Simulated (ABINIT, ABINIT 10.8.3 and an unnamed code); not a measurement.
# Excitons of CdTe (F-43m): kernels and approximations

How far does the k mesh set the exciton binding of CdTe (F-43m)?

Main program and level: ABINIT 10.8.3 and the unnamed code; PBE and many-body steps on it, plane waves.

### 1. Starting point

Symmetry: F-43m, No. 216, cubic system. Conventional cell: a = 6.480 Å, b = 6.480 Å, c = 6.480 Å, α = 90.00°, β = 90.00°, γ = 90.00°. Cd has 4 Te at 2.81 Å nearest. Nearest to Te lie 4 Cd at 2.81 Å. Farther neighbours and most contacts between anions are not listed.

The cell and positions come from the Crystallography Open Database and are kept as given unless a step says otherwise. Spin-orbit coupling is left out unless a step names it.

### 2. Empty states on the mesh, 4×4×4 mesh, 167 bands

This step: ABINIT 10.8.3; DFT, PBE, plane waves, norm-conserving pseudopotentials.

The sums over transitions need many empty states on a uniform mesh; this step solves for them.

The input, run.abi:

```
acell 3*1.0 Angstrom
rprim 
  0.000000000000 3.240000000000 3.240000000000
  3.240000000000 0.000000000000 3.240000000000
  3.240000000000 3.240000000000 0.000000000000
ntypat 2
znucl 48 52
natom 2
typat 1 2
xred 
  0.000000000000 0.000000000000 0.000000000000
  0.250000000000 0.250000000000 0.250000000000
pp_dirpath "pseudos"
pseudos "Cd.upf, Te.upf"
ecut 47
ngkpt 4 4 4
nshiftk 1
shiftk 0 0 0
kptopt 1
chksymbreak 0
iscf -2
irdden 1
istwfk *1
nband 167
nbdbuf 14
tolwfr 1e-09
nstep 60
prtvol 0
indata_prefix "in"
outdata_prefix "out"
tmpdata_prefix "tmp"
```

The run is started by

```bash
OMP_NUM_THREADS=1 mpirun -n 4 abinit run.abi > log
```

Numbers of over 12 decimals in the logs are rounded to 6 here.

Log:

```text
.Version 10.8.3 of ABINIT. v10.8.2 released Aug 2026.

 Symmetries : space group F-4 3 m (#216); Bravais cF (face-center cubic)
[... echo of the input left out ...]
== DATASET  1 ==================================================================
-   mpi_nproc: 4, omp_nthreads: 1 (-1 if OMP is not activated)

--- !DatasetInfo
iteration_state: {dtset: 1, }
dimensions: {natom: 2, nkpt: 8, mband: 167, nsppol: 1, nspinor: 1, nspden: 1, mpw: 7120, }
cutoff_energies: {ecut:  47.0, pawecutdg:  -1.0, }
[...]
3.05118    3.05118    3.05118    3.07157    3.07157    3.10437    3.10437    3.10437
   3.19280    3.22245    3.22245    3.23666    3.23666    3.23666    3.27229    3.27229
   3.27229    3.31980    3.40087    3.40124    3.40221    3.41764    3.42728
 prteigrs : prtvol=0 or 1, do not print more k-points.

== END DATASET(S) ==============================================================
================================================================================

 -outvars: echo values of variables after computation  --------
            nband         167
             nkpt           8
          spgroup         216
 [... the other variables as echoed above ...]

 Calculation completed.
```

The job ended after 1.8 min (4 MPI ranks of Arm Neoverse V1, shared host; peak memory 0.49 GiB; 7.1 min of CPU time).

This step gave:

```yaml
gap: 0.7704 eV
k_of_the_valence_top: 0, 0, 0
k_of_the_conduction_bottom: 0, 0, 0
least_direct_gap: 0.7704 eV
k_points_computed: 8
lowest_point_of_the_top_converged_band_above_the_valence_top: 79.6662 eV
```

On this mesh the gap is 0.770 eV.

The density comes from a self-consistent run that is not shown.

### 3. Screening, 4×4×4 mesh, 153 bands, screening to 149.7 eV

The RPA dielectric matrix is built and inverted for each q.

This step: RPA screening on PBE, plane waves, norm-conserving pseudopotentials.

run.abi: that of step 2 with these lines changed.

```diff
@@ -20,10 +20,11 @@
 chksymbreak 0
-iscf -2
-irdden 1
 istwfk *1
-nband 167
-nbdbuf 14
-tolwfr 1e-09
-nstep 60
-prtvol 0
+occopt 1
+irdwfk 1
+optdriver 3
+nband 153
+ecuteps 5.5
+inclvkb 2
+awtr 1
+symchi 1
 indata_prefix "in"
```

Log:

```text
.Version 10.8.3 of ABINIT. v10.8.2 released Aug 2026.

 Symmetries : space group F-4 3 m (#216); Bravais cF (face-center cubic)
[... echo of the input left out ...]
== DATASET  1 ==================================================================
-   mpi_nproc: 4, omp_nthreads: 1 (-1 if OMP is not activated)

--- !DatasetInfo
iteration_state: {dtset: 1, }
dimensions: {natom: 2, nkpt: 8, mband: 153, nsppol: 1, nspinor: 1, nspden: 1, mpw: 7120, }
cutoff_energies: {ecut:  47.0, pawecutdg:  -1.0, }
[...]
--------------------------------------------------------------------------------
[... chi0 elements left out ...]
 For q-point:  0.000010 0.000020 0.000030
  dielectric constant =  25.8255
  dielectric constant without local fields =  27.0537

  Average fulfillment of the sum rule on Im[epsilon] for q-point    1 :     64.53  [%]
[... wings left out ...]
  q-point number  2        q = ( 0.250000, 0.000000, 0.000000) [r.l.u.]
--------------------------------------------------------------------------------
[... chi0 elements left out ...]
  Average fulfillment of the sum rule on Im[epsilon] for q-point    2 :     75.06  [%]

 [... 6 further q-points ...]
```

It took 2.3 min on 4 MPI ranks; peak memory 1.9 GiB.

Numbers from this step:

```yaml
eps_infinity_with_local_fields_on_this_mesh_along_the_program_s_q_direction: 25.83
the_same_without_local_fields: 27.05
plasma_frequency: 29.86 eV
plane_waves_in_the_screening_matrix: 283
```

Local fields lower ε∞ by 5 %.

### 4. Self-energy, 4×4×4 mesh, 153 bands, screening to 149.7 eV

The self-energy is evaluated for the states that the input lists, and the levels follow from it, in one-shot runs by the linearised quasiparticle equation.

This step: G0W0 on PBE, plane waves, norm-conserving pseudopotentials.

run.abi: that of step 3 with these lines changed.

```diff
@@ -23,8 +23,15 @@
 irdwfk 1
-optdriver 3
+optdriver 4
 nband 153
+gwcalctyp 0
+ecutsigx 47
+symsigma 1
+nkptgw 1
+kptgw 
+  0.0000000000 0.0000000000 0.0000000000
+bdgw 
+  20 26
 ecuteps 5.5
-inclvkb 2
-awtr 1
-symchi 1
+irdscr 1
+ppmodel 1
 indata_prefix "in"
```

Log:

```text
.Version 10.8.3 of ABINIT. v10.8.2 released Aug 2026.

 Symmetries : space group F-4 3 m (#216); Bravais cF (face-center cubic)
[... echo of the input left out ...]
== DATASET  1 ==================================================================
-   mpi_nproc: 4, omp_nthreads: 1 (-1 if OMP is not activated)

--- !DatasetInfo
iteration_state: {dtset: 1, }
dimensions: {natom: 2, nkpt: 8, mband: 153, nsppol: 1, nspinor: 1, nspden: 1, mpw: 7120, }
cutoff_energies: {ecut:  47.0, pawecutdg:  -1.0, }
[...]
24  10.016 -10.133  -5.910  -4.073   0.817  -0.224 -10.011   0.122  10.138
       25  10.016 -10.133  -5.910  -4.073   0.817  -0.224 -10.011   0.122  10.138
       26  10.016 -10.133  -5.910  -4.073   0.817  -0.224 -10.011   0.122  10.138

== END DATASET(S) ==============================================================
================================================================================

 -outvars: echo values of variables after computation  --------
           etotal      0.0000000000E+00
            nband         153
             nkpt           8
          spgroup         216
 [... the other variables as echoed above ...]

 Calculation completed.
```

The job ended after 13 s (4 MPI ranks; peak memory 1.5 GiB).

This step gave:

```
G0W0 gap on the points computed              : 1.534 eV
starting gap on the mesh                     : 0.7704 eV
k of the valence top                         : 0, 0, 0
k of the conduction bottom                   : 0, 0, 0
least direct G0W0 gap on the computed points : 1.534 eV
```

The gap on the mesh goes from 0.77 eV to 1.53 eV, a correction of +0.76 eV.

The gap opens by 0.764 eV; the next steps shift the empty bands rigidly by 0.764 eV.

### 5. Excitons

Optical absorption needs the electron-hole interaction, solved here in a basis of vertical transitions on the mesh.

This step: Bethe-Salpeter equation on PBE with a scissors shift, plane waves, norm-conserving pseudopotentials.

run.abi: that of step 4 with these lines changed.

```diff
@@ -23,15 +23,17 @@
 irdwfk 1
-optdriver 4
-nband 153
-gwcalctyp 0
-ecutsigx 47
-symsigma 1
-nkptgw 1
-kptgw 
-  0.0000000000 0.0000000000 0.0000000000
-bdgw 
-  20 26
-ecuteps 5.5
+optdriver 99
+bs_calctype 1
+mbpt_sciss 0.764 eV
+bs_loband 20
+nband 26
+bs_exchange_term 1
+bs_coulomb_term 11
+bs_coupling 0
+bs_algorithm 1
+bs_freq_mesh 0 8 0.05 eV
+zcut 0.15 eV
+ecuteps 4
+ecutwfn 23.5
+inclvkb 2
 irdscr 1
-ppmodel 1
 indata_prefix "in"
```

Log:

```text
.Version 10.8.3 of ABINIT. v10.8.2 released Aug 2026.

 Symmetries : space group F-4 3 m (#216); Bravais cF (face-center cubic)
[... echo of the input left out ...]
== DATASET  1 ==================================================================
-   mpi_nproc: 4, omp_nthreads: 1 (-1 if OMP is not activated)

--- !DatasetInfo
iteration_state: {dtset: 1, }
dimensions: {natom: 2, nkpt: 8, mband: 26, nsppol: 1, nspinor: 1, nspden: 1, mpw: 2525, }
cutoff_energies: {ecut:  23.5, pawecutdg:  -1.0, }
electrons: {nelect:   4.40000000E+01, charge:   0.00000000E+00, occopt:   1.00000000E+00, tsmear:   1.00000000E-02, }

 Exciton: Calculation of dielectric properties by solving the Bethe-Salpeter equation
 in frequency domain and reciprocal space on a transitions basis set.
 Based on a program developed by L. Reining, V. Olevano, F. Sottile,
 S. Albrecht, and G. Onida. Incorporated in ABINIT by M. Giantomassi.

.Using double precision arithmetic ; gwpc =  8

[... cell and pseudopotentials left out ...]
--------------------------------------------------------------------------------

 ==== K-mesh for the wavefunctions ====
 Number of points in the irreducible wedge :     8
[... list of points left out ...]
 Together with 24 symmetry operations and time-reversal symmetry
 yields    64 points in the full Brillouin Zone.

 ==== Q-mesh for the screening function ====
 Number of points in the irreducible wedge :     8
[... list of points left out ...]
 Together with 24 symmetry operations and time-reversal symmetry
 yields    64 points in the full Brillouin Zone.

 vcoul_init : cutoff-mode = AUXILIARY_FUNCTION
 q-points for optical limit:   1
     1)      0.000010    0.000020    0.000030
 setmesh: FFT mesh size selected  =    27x   27x   27
          total number of points  =        19683

 ==== Fundamental parameters for the solution of the Bethe-Salpeter equation: ====
 Algorithm: Direct diagonalization.
 Dimension of the v, W matrices,  npweps  = 169
 Cutoff for the wavefunctions,    npwwfn  = 2445
 Number of k-points in the IBZ,   nkibz   = 8
 Highest empty band included,     nband   = 26
 === Spin UP ===
 Number of resonant transitions          768
 Lowest occupied state                   20
 Highest occupied state                  22
 Lowest unoccupied state                 23
 Highest unoccupied state                26
 Minimum frequency [eV]           Emin    =   0.00
 Maximum frequency [eV]           Emax    =   8.00
 Frequency step [eV]              dE      =   0.05
 Lorentzian broadening [eV]       eta     =   0.15
 RPA L0 with KS energies and KS wavefunctions
 Scissors operator energy [eV] =          0.76
 Local fields effects (v term) included
 Excitonic effects (W term) included
 Full W_GG' included
 W is read from an external SCR file
 Resonant-only calculation (Hermitian case)

 Calculating epsilon_Macro(q-->0,w), along the following directions:
 q = (  1.125209  0.000000  0.000000) [r.l.u.]
 q = (  0.000000  1.125209  0.000000) [r.l.u.]
 q = (  0.000000  0.000000  1.125209) [r.l.u.]
 q = (  0.000000  0.974460  0.974460) [r.l.u.]
 q = (  0.974460  0.000000  0.974460) [r.l.u.]
 q = (  0.974460  0.974460  0.000000) [r.l.u.]
 Number of electrons calculated from density =   43.9149; Expected =   44.0000
 average of density, n =  0.095664
 r_s =    1.3564
 omega_plasma =   29.8353 [eV]

. Writing resonant excitonic Hamiltonian on file out_BSR; file size=   0.00 [Gb].
 Direct diagonalization of the resonant excitonic Hamiltonian, Matrix size= 768
. Using LAPACK sequential version.
 Excitonic eigenvalues in eV up to n=   32
   1.44067   1.44118   1.44202   3.00551   3.01481   3.01496   3.07048   3.07573
   3.07587   3.09596   3.09598   3.11196   3.11225   3.11233   3.11430   3.11431
   3.11590   3.11611   3.11622   3.27312   3.27330   3.28532   3.28637   3.28651
   3.28758   3.28911   3.28923   4.58142   4.58695   4.58921   4.60350   4.60621

 First excitonic eigenvalue=    1.44 [eV]
 Last  excitonic eigenvalue=   14.14 [eV]

 GW  direct gap       1.53  0.00 [eV]
 EXC direct gap       1.44  0.00 [eV]
 EXC binding energy   0.09  0.00 [eV]

 Excitonic eigenvalues up to the GW energy gap [eV]
  1 (  1.44  0.00)
  2 (  1.44  0.00)
  3 (  1.44  0.00)

 Macroscopic dielectric function:
 omega [eV] <KS_RPA_nlf>  <GW_RPA_nlf>  <BSE>
   0.0000  25.8410   0.0000  16.6181   0.0000  18.3861   0.0000
   0.0500  25.8973   0.3953  16.6274   0.0576  18.3986   0.0781
   0.1000  26.0681   0.8081  16.6553   0.1159  18.4362   0.1572
   0.1500  26.3587   1.2581  16.7021   0.1755  18.4994   0.2383
   0.2000  26.7788   1.7690  16.7683   0.2371  18.5890   0.3226
   0.2500  27.3420   2.3722  16.8547   0.3014  18.7060   0.4112
   0.3000  28.0661   3.1111  16.9622   0.3695  18.8519   0.5057
   0.3500  28.9729   4.0493  17.0920   0.4422  19.0287   0.6075
   0.4000  30.0843   5.2831  17.2457   0.5206  19.2388   0.7186
   0.4500  31.4126   6.9626  17.4252   0.6062  19.4851   0.8413

 Writing KS-RPA macroscopic dielectric function without local fields to file: out_RPA_NLF_MDF
 Writing GW-RPA macroscopic dielectric function without local fields to file: out_GW_NLF_MDF
 Writing EXC Macroscopic dielectric function to file: out_EXC_MDF

== END DATASET(S) ==============================================================
================================================================================

 -outvars: echo values of variables after computation  --------
           etotal      0.0000000000E+00
            nband          26
             nkpt           8
          spgroup         216
 [... the other variables as echoed above ...]

 Calculation completed.
```

Wall time 27 s (4 MPI ranks); peak memory 0.46 GiB.

Numbers from this step:

- direct gap of the transition levels: 1.534 eV
- transitions in the window: 768
- first strong exciton (over a fiftieth of the strongest listed): 1.441 eV
- lowest state: 1.441 eV
- binding of the lowest state below the direct gap: 0.09333 eV
- Coulomb term of one mesh cell: 0.09698 eV

The binding is 0.96 times the screened Coulomb term of one mesh cell (0.10 eV), so it is not shown settled.

The lowest state lies at 1.441 eV, 0.093 eV under the direct gap.

Lines within 3 meV are set at the lowest of them, and the highest group, which the list may cut short, is left out. Lines of the exciton spectrum (strongest = 100):

| position (eV) | lines merged | oscillator strength, relative |
| --- | --- | --- |
| 1.441 | 3 | 100 |
| 3.006 | 1 | 25 |
| 3.015 | 2 | 46 |
| 3.071 | 1 | 0.0 |
| 3.076 | 2 | 0.2 |
| 3.096 | 2 | 0.1 |

The ε₂ has structure finer than the step of the table below, so its rows give means over 0.25 eV, whole bins alone (the curve runs from 0 to 7.95 eV). Peaks (eV: height): BSE 1.450: 47.5, 3.000: 35.3, 5.000: 20.6; no electron-hole interaction 1.550: 41.2, 3.200: 30.2, 5.150: 29.5, 6.350: 9.74; Kohn-Sham, no shift 0.750: 40.5, 2.450: 30.0, 4.350: 29.5, 5.600: 9.83.

Mean over the three Cartesian directions of q; broadening 0.15 eV; transition window only. Limits: finite bands, cutoff and mesh; no spin-orbit coupling; exciton not shown settled in the k mesh. ε₂ against photon energy; means over each step:

| photon energy (eV) | BSE | no electron-hole interaction | Kohn-Sham, no shift |
| --- | --- | --- | --- |
| 0.25 | 0.419 | 0.306 | 2.55 |
| 0.50 | 1.00 | 0.714 | 10.7 |
| 0.75 | 2.13 | 1.44 | 33.4 |
| 1.00 | 5.33 | 3.22 | 14.3 |
| 1.25 | 20.7 | 10.4 | 4.31 |
| 1.50 | 36.7 | 33.3 | 2.50 |
| 1.75 | 10.7 | 15.8 | 2.52 |
| 2.00 | 4.16 | 4.72 | 4.39 |
| 2.25 | 3.06 | 2.69 | 14.5 |
| 2.50 | 4.06 | 2.61 | 26.4 |
| 2.75 | 10.7 | 4.29 | 11.7 |
| 3.00 | 29.5 | 13.5 | 4.06 |
| 3.25 | 15.9 | 26.7 | 2.77 |
| 3.50 | 5.77 | 12.6 | 3.41 |
| 3.75 | 2.94 | 4.28 | 8.20 |
| 4.00 | 2.72 | 2.83 | 18.0 |
| 4.25 | 4.61 | 3.35 | 22.6 |
| 4.50 | 14.1 | 7.70 | 22.0 |
| 4.75 | 17.0 | 17.8 | 8.47 |
| 5.00 | 18.5 | 21.9 | 3.84 |
| 5.25 | 10.9 | 22.8 | 3.48 |
| 5.50 | 4.78 | 9.01 | 7.19 |
| 5.75 | 2.83 | 3.96 | 7.52 |
| 6.00 | 3.01 | 3.45 | 7.07 |
| 6.25 | 6.02 | 6.92 | 3.88 |
| 6.50 | 5.02 | 7.68 | 5.31 |
| 6.75 | 4.88 | 7.17 | 4.61 |
| 7.00 | 3.10 | 3.99 | 2.91 |
| 7.25 | 4.93 | 5.17 | 2.30 |
| 7.50 | 3.93 | 4.80 | 2.43 |
| 7.75 | 2.82 | 2.96 | 2.54 |

### 6. Triplet (no exchange term)

run.abi: that of step 5 with these lines changed.

```diff
@@ -27,4 +27,4 @@
 bs_loband 20
-nband 26
-bs_exchange_term 1
+nband 24
+bs_exchange_term 0
 bs_coulomb_term 11
@@ -32,3 +32,3 @@
 bs_algorithm 1
-bs_freq_mesh 0 8 0.05 eV
+bs_freq_mesh 0 6 0.05 eV
 zcut 0.15 eV
```

Log:

```text
.Version 10.8.3 of ABINIT. v10.8.2 released Aug 2026.

 Symmetries : space group F-4 3 m (#216); Bravais cF (face-center cubic)
[... echo of the input left out ...]
== DATASET  1 ==================================================================
-   mpi_nproc: 4, omp_nthreads: 1 (-1 if OMP is not activated)

--- !DatasetInfo
iteration_state: {dtset: 1, }
dimensions: {natom: 2, nkpt: 8, mband: 24, nsppol: 1, nspinor: 1, nspden: 1, mpw: 2525, }
cutoff_energies: {ecut:  23.5, pawecutdg:  -1.0, }
electrons: {nelect:   4.40000000E+01, charge:   0.00000000E+00, occopt:   1.00000000E+00, tsmear:   1.00000000E-02, }

 Exciton: Calculation of dielectric properties by solving the Bethe-Salpeter equation
 in frequency domain and reciprocal space on a transitions basis set.
 Based on a program developed by L. Reining, V. Olevano, F. Sottile,
 S. Albrecht, and G. Onida. Incorporated in ABINIT by M. Giantomassi.

.Using double precision arithmetic ; gwpc =  8

[... cell and pseudopotentials left out ...]
--------------------------------------------------------------------------------

 ==== K-mesh for the wavefunctions ====
 Number of points in the irreducible wedge :     8
[... list of points left out ...]
 Together with 24 symmetry operations and time-reversal symmetry
 yields    64 points in the full Brillouin Zone.

 ==== Q-mesh for the screening function ====
 Number of points in the irreducible wedge :     8
[... list of points left out ...]
 Together with 24 symmetry operations and time-reversal symmetry
 yields    64 points in the full Brillouin Zone.

 vcoul_init : cutoff-mode = AUXILIARY_FUNCTION
 q-points for optical limit:   1
     1)      0.000010    0.000020    0.000030
 setmesh: FFT mesh size selected  =    27x   27x   27
[...]
q = (  0.974460  0.974460  0.000000) [r.l.u.]
 Number of electrons calculated from density =   43.9149; Expected =   44.0000
 average of density, n =  0.095664
 r_s =    1.3564
 omega_plasma =   29.8353 [eV]

. Writing resonant excitonic Hamiltonian on file out_BSR; file size=   0.00 [Gb].
 Direct diagonalization of the resonant excitonic Hamiltonian, Matrix size= 384
. Using LAPACK sequential version.
 Excitonic eigenvalues in eV up to n=   32
   1.42741   1.42794   1.42876   2.96254   2.97512   2.97541   3.06368   3.06451
   3.06467   3.07613   3.07622   3.11107   3.11111   3.11196   3.11211   3.11223
   3.11225   3.11257   3.11260   3.26654   3.26672   3.28101   3.28327   3.28349
   3.28614   3.28624   3.28638   4.50678   4.52678   4.52785   4.58058   4.58426

 First excitonic eigenvalue=    1.43 [eV]
 Last  excitonic eigenvalue=   10.31 [eV]

 GW  direct gap       1.53  0.00 [eV]
 EXC direct gap       1.43  0.00 [eV]
 EXC binding energy   0.11  0.00 [eV]

 Excitonic eigenvalues up to the GW energy gap [eV]
  1 (  1.43  0.00)
  2 (  1.43  0.00)
  3 (  1.43  0.00)

 Macroscopic dielectric function:
 omega [eV] <KS_RPA_nlf>  <GW_RPA_nlf>  <BSE>
   0.0000  25.0203   0.0000  15.8855   0.0000  18.0496   0.0000
   0.0500  25.0765   0.3949  15.8948   0.0574  18.0625   0.0808
   0.1000  25.2471   0.8075  15.9225   0.1154  18.1014   0.1626
[...]
0.4000  29.2601   5.2805  16.5108   0.5188  18.9320   0.7453
   0.4500  30.5875   6.9597  16.6896   0.6042  19.1872   0.8732

 Writing KS-RPA macroscopic dielectric function without local fields to file: out_RPA_NLF_MDF
 Writing GW-RPA macroscopic dielectric function without local fields to file: out_GW_NLF_MDF
 Writing EXC Macroscopic dielectric function to file: out_EXC_MDF

== END DATASET(S) ==============================================================
================================================================================

 -outvars: echo values of variables after computation  --------
           etotal      0.0000000000E+00
            nband          24
             nkpt           8
          spgroup         216
 [... the other variables as echoed above ...]

 Calculation completed.
```

Wall time 9.3 s (4 MPI ranks); peak memory 0.46 GiB.

The lowest triplet lies at 1.427 eV; without spin-orbit coupling triplets are dark, so no spectrum is read.

(Continued in part 2 of 3.)

[Paths, hosts, dates, memory and timing lines, banners, echoed tables and standing remarks are left out of the program output.]

[Logs are printed without paths, hosts, clocks, repeated set-up lines and the standing remarks that a program may print on its own settings, such as how far it seeks lower states.]

[Runs of the session that timed out or met a known fault of the program may be left out.]

[Hosts, paths, dates, database ids (printed as entryN), source tags and the programs' standing remarks are cut or masked in the printed files.]

[G0W0 gaps are taken among the corrected bands and points alone; a level outside them can change the order at an edge.]

[Where the unnamed code stands beside ABINIT at settings called matched, ABINIT's density can come from a denser mesh and the files from another edition; pairs whose starting gaps differed by over 0.03 eV were left out, so agreement reads better than it is.]
